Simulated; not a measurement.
Entries from a set of simulations; values are calculated unless marked as measured.

```cif
data_cs2sni6
_symmetry_space_group_name_H-M 'Fm-3m'
_symmetry_Int_Tables_number 225
_cell_length_a 11.6276
_cell_length_b 11.6276
_cell_length_c 11.6276
_cell_angle_alpha 90.000
_cell_angle_beta 90.000
_cell_angle_gamma 90.000
_cell_volume 1572.06
loop_
_atom_site_label
_atom_site_type_symbol
_atom_site_symmetry_multiplicity
_atom_site_Wyckoff_symbol
_atom_site_fract_x
_atom_site_fract_y
_atom_site_fract_z
_atom_site_occupancy
Cs1 Cs 8 c 0.25000 0.75000 0.75000 1
Sn1 Sn 4 a 0.00000 0.00000 0.00000 1
I1 I 24 e 0.24536 0.00000 0.00000 1
_calc_subject 'Cs2SnI6 (Fm-3m): spin-orbit coupling beyond the local functionals'
_calc_method 'DFT, HSE06 with spin-orbit coupling, plane waves, PAW (and 1 further level or step)'
_calc_program 'unnamed code'
_calc_settings_of_one_run 'cutoff 420 eV, 2×2×2 k-mesh, smearing width 0.02 eV, default PAW, PAW set soft 2'
_calc_cost '2 runs, 2.4 min in all on 1 × NVIDIA H100 80GB HBM3 (shared by 6 runs) with 3 threads of AMD EPYC 7R13 (Zen 3), shared host (the runs of this entry)'
_calc_notes 'The cell and positions come from the Crystallography Open Database and are kept as given unless a step says otherwise. The lattice is static and excitons are left out.'
_calc_hse06 '0.92 eV'
_calc_hse06_soc '0.77 eV'
```

[Paths, hosts, dates, memory and timing lines, banners, echoed tables and standing remarks are left out of the program output.]

[Logs are printed without paths, hosts, clocks, repeated set-up lines and the standing remarks that a program may print on its own settings, such as how far it seeks lower states.]

[Runs of the session that timed out or met a known fault of the program may be left out.]

[Cells called generated may have been cut or substituted from an entry of the Crystallography Open Database or the Materials Project.]

[Hosts, paths, dates, database ids (printed as entryN), source tags and the programs' standing remarks are cut or masked in the printed files.]
